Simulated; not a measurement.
# K_Zn (−1) in a 40-atom cell of KZnF3 (Pm-3m), part 2 of 3

Wanted: the geometry of K_Zn at charge −1 in KZnF3 (Pm-3m), and the states that it brings. We take a cell of 40 host atoms with 1 Zn taken out and 1 K put in.

Plane-wave PAW DFT, PBEsol; relaxation and single points of a defect supercell at fixed charge in a uniform background.

So far: Set-up; Geometry, PBEsol.

## 3. Single point

Level of this step: plane-wave PAW DFT, PBEsol; single point of a charged defect supercell on the structure relaxed with PBEsol.

Defect states can disperse in a cell of this size, so the energy is taken again at a 2×2×2 shifted mesh, on the relaxed structure. This run also reports how far each state near the gap is spread.

The sampling is now a 2×2×2 shifted mesh.

File qm1.point/input.yaml:

```yaml
crystal:
  checkpoint: "../qm1.relax.run"
  host: checkpoint
total_charge: -1
basis:
  ecutwfc: 420
  xc_grid: 2
hamiltonian:
  xc: pbesol
kpoints:
  mp_grid: { grid: [2, 2, 2], shift: [0.5, 0.5, 0.5] }
scf:
  occupations: { method: fermi_dirac, width: 0.01 }
  max_iter: 60
output:
  forces: true
  eigenvalues: true
  charged_corrections:
    epsilon: 2.43
    static_epsilon: 9.94
    defect_position: [0.75, 0.25, 0.25]
  eigenstates: { localisation: true }
  populations: true
  band_densities: [{ bands: [v1, v1] }, { bands: [c1, c1] }]
  write_density: true
  write_potential: true
  volumetric_format: npy
checkpoint:
  read: "../qm1.relax.run"
  write: "../qm1.point.run"
  compress: false
  write_wavefunctions: false
  write_every: 100000
```

Launch:

```bash
dft run input.yaml --threads 2 --pin off --max-ram 3768MiB --backend cpu --events-out ev --progress --plain --runs-dir out
```

Numbers of over 12 decimals in the logs are rounded to 6 here.

What it wrote:

```text
[...]
crystal.checkpoint: the structure is that of <dir>, a `relax` run, at its step 13: its result, under pbesol at a charge of -1 e; 40 atoms read, 0 with a starting moment; crystal.structure_sha256 for this input is
[...]
Crystal: 40 atoms, lattice volume = 532.195 Å³
Basis set: ecut = 420 eV, 10395 PW (Γ), exchange–correlation on 120×120×120 points (8 copies of the dense FFT grid, shifted against one another)
Bands: 207, of which v1, the nominal top of the filled ones, is band 167 counted from 1 (166 counted from 0)
Symmetry: 1 space group operations
[...]
k-points: 4 of 8 (time reversal used)
[...]
Stability of the state it starts from, as read at its close in the unpolarized treatment: not read negative (Ritz values of 1 − χ₀K, real part plus size of imaginary part, from 1.0 to 1.4, by its mixing steps under no symmetry)
[...]
iter 1 solved again at ethr=5.29e-7 eV; its pass at ethr=3.10e-3 eV (dr2=1.77e-3 eV) is discarded
[...]
SCF iter   7: F=-55850.070325 eV  HF=-55850.070325 eV  |F-HF|=3.94e-8  |Δ(HF+E_count)|=   2.62e-8  Δρ=3.50e-6  dr2=4.83e-8  ethr=2.99e-11  ⟨swp⟩=10.2  Hψ=5538  notcnv=0
SCF 1 converged in 7 iterations: F = -55850.070325 eV  dr2 = 4.83e-8
[...]
SCF converged after 7 iterations
Free energy (F): -55850.070325 eV
[...]
Internal energy: -55850.070325 eV  (E = F + TS)
E sigma→0 (E₀):  -55850.070325 eV
Fermi energy:    6.615785 eV
[...]
--- Forces (eV/Å), atoms counted from 1 ---
  atom   1  K      0.00410222    -0.00513421    -0.00732161
  atom   2  Zn     0.00004071    -0.00098672     0.00041015
  atom   3  F     -0.01293162    -0.00717672     0.01529574
  [... 12 atoms left out ...]
  atom  16  K      0.00190899     0.00379850     0.00933107
  [... 5 atoms left out ...]
  atom  22  K     -0.00003405     0.00031639    -0.00073152
  atom  23  F      0.01272417     0.00747109    -0.01554624
  atom  24  F     -0.01422686     0.01988620    -0.00730131
  atom  25  F      0.00820870     0.01382185     0.01844835
  [... 4 atoms left out ...]
  atom  30  F     -0.00875305    -0.01424353    -0.01804986
  [... 3 atoms left out ...]
  atom  34  F      0.01420243    -0.02023603     0.00719346
  [... 1 atom left out ...]
  atom  36  K     -0.00485108     0.00497213     0.00749039
  [... 4 atoms left out ...]
  max |Σ_I F_I| component: 1.50e-6 eV/Å
--- Charged-cell corrections in eV (Makov–Payne, q = -1.000 e, ε = 2.430 of the electrons, 9.940 with the ions) ---
[...]
E_corr1          = +1.037362  (monopole, q²α_M/2εL)
  F Makov-Payne    = n/a  (the rows are of the electrons' constant alone; dft place-levels tells what screens the charge)
[...]
--- Band table (eV) ---
[...]
[... further k-points left out ...]
--- Löwdin populations: 40 sites ---
  site symbol       q [e]
     0      K      8.1920
     1     Zn     10.4627
     2      F      7.7279
  [... 12 atoms left out ...]
    15      K      8.1924
  [... 5 atoms left out ...]
    21      K      8.1429
    22      F      7.7279
    23      F      7.7279
    24      F      7.7279
  [... 4 atoms left out ...]
    29      F      7.7279
  [... 3 atoms left out ...]
    33      F      7.7279
  [... 1 atom left out ...]
    35      K      8.1920
  [... 4 atoms left out ...]
  spilling = 0.004960 (of n_electrons = 334.000000)
--- Band densities, each state counted as filled ---
  window                                       electrons  max residual (eV)  cut levels
  bands: [v1, v1]                               2.000000             1.4e-9           0
  bands: [c1, c1]                               2.000000             1.8e-4           0
```

It took 1.7 min on 2 threads of Arm Neoverse N1, shared host; peak memory 1.4 GiB; 3.4 min of CPU time.

In the SCF lines HF is the Harris–Foulkes energy and dr2 the Hartree energy of the density residual, in eV; the loop may stop once dr2 is under the threshold and the program's other checks hold. Hψ counts applications of the Hamiltonian.

Under PBEsol at a 2×2×2 shifted mesh the largest force component on this structure is 0.04 eV/Å.

From eigenstates.tsv, first k-point; energies on the run's zero. The participation number counts the atoms that a state is spread over, of 40; bands count from 0.

```
spin  band  energy (eV)  occupation  participation  largest share on  share
both   161        3.645        2.00           12.7              Zn17   0.14
both   162        3.653        2.00           12.9              Zn17   0.14
both   163        3.771        2.00           17.3               Zn7   0.09
both   164        3.823        2.00           13.1              Zn32   0.14
both   165        4.099        2.00           11.6              Zn32   0.21
both   166        4.107        2.00           11.4              Zn27   0.19
both   167        9.120        0.00           29.2              Zn17   0.08
both   168       10.550        0.00           21.2               Zn7   0.14
both   169       10.576        0.00           21.1              Zn37   0.11
both   170       10.905        0.00           17.8              Zn17   0.18
both   171       11.640        0.00           22.2              Zn27   0.13
```

Under PBEsol at the first k-point of a 2×2×2 shifted mesh, the highest filled state is spread over 11 of 40 atoms, and the lowest empty one, 5.01 eV above it, is spread over 29 of 40 atoms.

Valence electrons by atom (Löwdin), nearest atoms first, with the excess over far atoms of the same element, which can also hold differences between inequivalent host sites (the log counts sites from 0):

```
atom  distance from the centre (Å)  electrons  excess
 K22                          0.00      8.143       -
 F30                          2.32      7.728   0.002
 F34                          2.32      7.728   0.002
 F23                          2.32      7.728   0.002
 F24                          2.32      7.728   0.002
  F3                          2.33      7.728   0.002
 F25                          2.33      7.728   0.002
 K36                          3.42      8.192       -
```

Smooth density of the highest filled band in the ac plane at fractional y = 0.250, through the centre, with atoms of Zn and F and K within 0.45 Å of it.

Ten steps, logarithmic in the rise over the least value, from '_' (0.0 Å⁻³) to '@' (1.1 Å⁻³), each cell a mean:
```
__________..====..____________..--::__________
____________::::..____________::==--..________
______________________________..::..__________
::--..____....__________________--++::____..--
++++::__::====..________________**%%++..__::++
::--..__--****--....--::--..__::##@@##::__..--
________..====::__..====++::__..++%%**..______
__________....____..--::--..____::==--________
__________________________________......______
________::::..__________________..--==--______
________--==..____________________::--..______
________--==..____________________..--::______
______..----..____________________..::..______
______________________________________________
__________________....__..____________________
__________----::__::--..::..____......________
__..__..==####++..::--....______......________
..--::..==####==..__..__________......______..
::--::__..----..________________......____..::
__....______________________________________..
________________________________..____________
__________..----..____________..::..__________
__________..==--______________::--..__________
```
Columns run along a (8.1 Å), rows up along c (8.1 Å). Atoms in or near the plane, at fractional coordinates: Zn at (0.25, 0.25), F at (0.03, 0.20), F at (0.29, 0.99), Zn at (0.25, 0.75), F at (0.01, 0.79), F at (0.21, 0.51), K at (0.75, 0.25), F at (0.47, 0.30), F at (0.71, 0.97), Zn at (0.75, 0.75), F at (0.49, 0.71), F at (0.79, 0.53).

Smooth density of the lowest empty band in the ac plane at fractional y = 0.250, through the centre, with atoms of Zn and F and K within 0.45 Å of it.

Ten even steps from '0' (-0.014 Å⁻³) to '9' (0.064 Å⁻³), each cell a mean:
```
11111397211111124311111
11222232111111123211221
11223222222111112222221
33224444321111222332222
97234224321211223322223
64233003324622222322222
21234224326832222332221
11233444313322222322221
12222222221112222211111
11112321221112211242111
11126931111111111242111
11113521111111111121111
11112211111111111111111
12222222111111111111111
11222222212111111111111
11222223224221111211111
12123233224211112221111
24223323212111112221111
24223222221111111211112
12122222222111111111111
11112222222111111111111
11111122111111111111111
11111253111111112111111
```
Columns run along a (8.1 Å), rows up along c (8.1 Å). Atoms in or near the plane, at fractional coordinates: Zn at (0.25, 0.25), F at (0.03, 0.20), F at (0.29, 0.99), Zn at (0.25, 0.75), F at (0.01, 0.79), F at (0.21, 0.51), K at (0.75, 0.25), F at (0.47, 0.30), F at (0.71, 0.97), Zn at (0.75, 0.75), F at (0.49, 0.71), F at (0.79, 0.53).

Electrostatic potential energy in the ac plane at fractional y = 0.250, through the centre, with atoms of Zn and F and K within 0.45 Å of it. With pseudopotentials it is smooth inside the atoms' cores, unlike the true potential.

Values in eV, 12 rows by 16 columns, each cell a mean:
```
 10  11  10   2 -25 -18   8  10  10  10  -5 -26  -5  10  10  10
-12   4   6  -3  -6   3   9  10  11  10   6  -5  -5   3   8  -3
-36 -11  -6 -29 -33 -16   4  -8 -11   5  -6 -29 -33 -16   3 -25
 -1   7  -3 -24 -28 -12   1 -31 -35  -3  -2 -24 -28 -12   7   5
 11  10   7  -2   1   7   9   3   1   9   8   3  -5   1  10  11
 10  10 -14 -35 -17  10  11  10  10  10  10   5 -25 -20   9  10
 10  10  -3 -21  -5  10  11  10  10  10  10   9   2   4  10  10
 10  10   6  -3  -5   4   5  -8   0   9   6  -2  -4   4   9  10
 -2   2  -6 -29 -33 -16  -5 -28 -15   8  -5 -32 -35 -17   6   8
-30 -17  -3 -24 -28 -12   6   6   9   9  -2 -25 -30 -11   7  -3
  2   7   8   4   0   5   9  10  10  10   8   4   3   7   9   9
 10  11  11   0 -29 -23   7  10  10  10   4 -10   3  10  10  10
```
Columns run along a (8.1 Å; values clipped at the 3rd and 97th percentile), rows up along c (8.1 Å). Atoms in or near the plane, at fractional coordinates: Zn at (0.25, 0.25), F at (0.03, 0.20), F at (0.29, 0.99), Zn at (0.25, 0.75), F at (0.01, 0.79), F at (0.21, 0.51), K at (0.75, 0.25), F at (0.47, 0.30), F at (0.71, 0.97), Zn at (0.75, 0.75), F at (0.49, 0.71), F at (0.79, 0.53).

## 4. A twin run

The first relaxation is repeated from undisplaced atoms, with a change in its input.

File qm1.try0/input.yaml:

```yaml
crystal:
  lattice:
    - [4.05191449, 0.0, 0.0]
    - [0.0, 4.05191449, 0.0]
    - [0.0, 0.0, 4.05191449]
  atoms:
    - { symbol: K, position: [0.0, 0.0, 0.0] }
    - { symbol: Zn, position: [0.5, 0.5, 0.5] }
    - { symbol: F, position: [0.0, 0.5, 0.5] }
    - { symbol: F, position: [0.5, 0.0, 0.5] }
    - { symbol: F, position: [0.5, 0.5, 0.0] }
  supercell: [2, 2, 2]
  defects: [{ substitution: { at: 21, symbol: K } }]
total_charge: -1
basis:
  ecutwfc: 420
  xc_grid: 2
hamiltonian:
  xc: pbesol
kpoints:
  mp_grid: { grid: [1, 1, 1] }
scf:
  occupations: { method: fermi_dirac, width: 0.01 }
  max_iter: 60
output:
  forces: true
  charged_corrections:
    epsilon: 2.43
    static_epsilon: 9.94
    defect_position: [0.75, 0.25, 0.25]
relax:
  f_tol: 0.02
  max_steps: 40
  escape_saddle: false
```

What it wrote:

```text
[...]
Crystal: 40 atoms, lattice volume = 532.195 Å³
Basis set: ecut = 420 eV, 10395 PW (Γ), exchange–correlation on 120×120×120 points (8 copies of the dense FFT grid, shifted against one another)
Bands: 207, of which v1, the nominal top of the filled ones, is band 167 counted from 1 (166 counted from 0)
Symmetry: 48 space group operations
[...]
k-points: 1
[...]
SCF iter   1: F=—  HF=-55846.960935 eV  |F-HF|=—  |Δ(HF+E_count)|=         —  Δρ=2.30e-2  dr2=1.72e0  ethr=1.77e-3  ⟨swp⟩=6.0  Hψ=882  notcnv=0  defer=12
[...]
SCF iter   8: F=-55846.395684 eV  HF=-55846.395689 eV  |F-HF|=5.26e-6  |Δ(HF+E_count)|=   2.84e-6  Δρ=4.24e-5  dr2=5.70e-6  ethr=2.99e-9  ⟨swp⟩=4.0  Hψ=627  notcnv=0
SCF 1 converged in 8 iterations: F = -55846.395684 eV  dr2 = 5.70e-6
[...]
relax step   1: F+E_penalty+E_count = -55846.39568382 eV  Δ(F+E_penalty+E_count) = +0.000e0 eV  max|allowed force component| = 4.965e0 eV/Å  Δτ_max = 0.0000 Å  (8 SCF iters, dr2 threshold 1.00e-5 eV, accepted)
[...]
relax step   2: F+E_penalty+E_count = -55848.80393468 eV  Δ(F+E_penalty+E_count) = -2.408e0 eV  max|allowed force component| = 1.397e0 eV/Å  Δτ_max = 0.1950 Å  (8 SCF iters, dr2 threshold 1.00e-4 eV, accepted)
[...]
relax step   5: F+E_penalty+E_count = -55849.50948876 eV  Δ(F+E_penalty+E_count) = -6.355e-2 eV  max|allowed force component| = 4.056e-2 eV/Å  Δτ_max = 0.0361 Å  (6 SCF iters, dr2 threshold 1.79e-5 eV, accepted)
[...]
relax step   6: F+E_penalty+E_count = -55849.51061197 eV  Δ(F+E_penalty+E_count) = -1.123e-3 eV  max|allowed force component| = 5.002e-3 eV/Å  Δτ_max = 0.0077 Å  (7 SCF iters, accepted)
NSCF: frozen V_eff on 1 k-points
[...]
SCF converged after 7 iterations
Free energy (F): -55849.510612 eV
[...]
Internal energy: -55849.510612 eV  (E = F + TS)
E sigma→0 (E₀):  -55849.510612 eV
Fermi energy:    6.562589 eV
[...]
--- Forces (eV/Å), atoms counted from 1 ---
  atom   1  K      0.00277442    -0.00277442    -0.00277442
  atom   2  Zn     0.00000000     0.00000000     0.00000000
  atom   3  F     -0.00500190     0.00000000     0.00000000
  atom   4  F      0.00000000     0.00138513     0.00000000
  atom   5  F      0.00000000     0.00000000     0.00138513
  atom   6  K      0.00277442    -0.00277442     0.00277442
  atom   7  Zn    -0.00000000     0.00000000     0.00000000
  atom   8  F     -0.00138513     0.00000000     0.00000000
[...]
atom  37  Zn     0.00000000     0.00000000    -0.00000000
  atom  38  F      0.00389011    -0.00000000     0.00000000
  atom  39  F      0.00000000    -0.00138513    -0.00000000
  atom  40  F      0.00000000     0.00000000    -0.00138513
  max |Σ_I F_I| component: 2.17e-18 eV/Å
--- Charged-cell corrections in eV (Makov–Payne, q = -1.000 e, ε = 9.940) ---
[...]
E_corr1          = +0.253600  (monopole, q²α_M/2εL)
[...]
--- Band table (eV) ---
[...]
--- Relaxed structure (6 steps of the walk, 6 accepted, 0 SCFs on fresh bases) ---
  F+E_penalty+E_count = -55849.51061197 eV   max|allowed force component| = 5.002e-3 eV/Å
  atoms:
    - { symbol: K, position: [-0.000606, 0.000606, 0.000606] }
    - { symbol: Zn, position: [0.25, 0.25, 0.25] }
    - { symbol: F, position: [0.025080, 0.25, 0.25] }
    - { symbol: F, position: [0.25, -0.005419, 0.25] }
    - { symbol: F, position: [0.25, 0.25, -0.005419] }
    - { symbol: K, position: [-0.000606, 0.000606, 0.499394] }
    - { symbol: Zn, position: [0.25, 0.25, 0.75] }
    - { symbol: F, position: [0.005419, 0.25, 0.75] }
    - { symbol: F, position: [0.25, -0.002291, 0.75] }
    - { symbol: F, position: [0.25, 0.25, 0.505419] }
    - { symbol: K, position: [-0.000606, 0.499394, 0.000606] }
    - { symbol: Zn, position: [0.25, 0.75, 0.25] }
    - { symbol: F, position: [0.005419, 0.75, 0.25] }
    - { symbol: F, position: [0.25, 0.505419, 0.25] }
[...]
- { symbol: K, position: [-0.000606, 0.499394, 0.499394] }
    - { symbol: Zn, position: [0.25, 0.75, 0.75] }
[...]
- { symbol: K, position: [0.500606, 0.000606, 0.000606] }
    - { symbol: K, position: [0.75, 0.25, 0.25] }
[...]
- { symbol: K, position: [0.500606, 0.000606, 0.499394] }
    - { symbol: Zn, position: [0.75, 0.25, 0.75] }
[...]
- { symbol: K, position: [0.500606, 0.499394, 0.000606] }
    - { symbol: Zn, position: [0.75, 0.75, 0.25] }
[...]
- { symbol: F, position: [0.75, 0.75, -0.005419] }
    - { symbol: K, position: [0.500606, 0.499394, 0.499394] }
    - { symbol: Zn, position: [0.75, 0.75, 0.75] }
    - { symbol: F, position: [0.497709, 0.75, 0.75] }
    - { symbol: F, position: [0.75, 0.505419, 0.75] }
    - { symbol: F, position: [0.75, 0.75, 0.505419] }
```

Wall time 43 s (2 threads); peak memory 0.67 GiB.

The change under test: symmetric start. Keys that steer the run, such as step limits, occupations and the start, can differ too, as the input shows.

(Part 2 of 3 ends here.)

[Logs are printed without paths, hosts, clocks, repeated set-up lines and the standing remarks that a program may print on its own settings, such as how far it seeks lower states.]

[Hosts, paths, dates, database ids (printed as entryN), source tags and the programs' standing remarks are cut or masked in the printed files.]

[A defect's name tells the site on which it was built; relaxed atoms can leave that site.]

[For some hosts the program warned that the k-mesh of the response run may be too coarse for force constants and the static dielectric constant; such warnings are not shown here.]
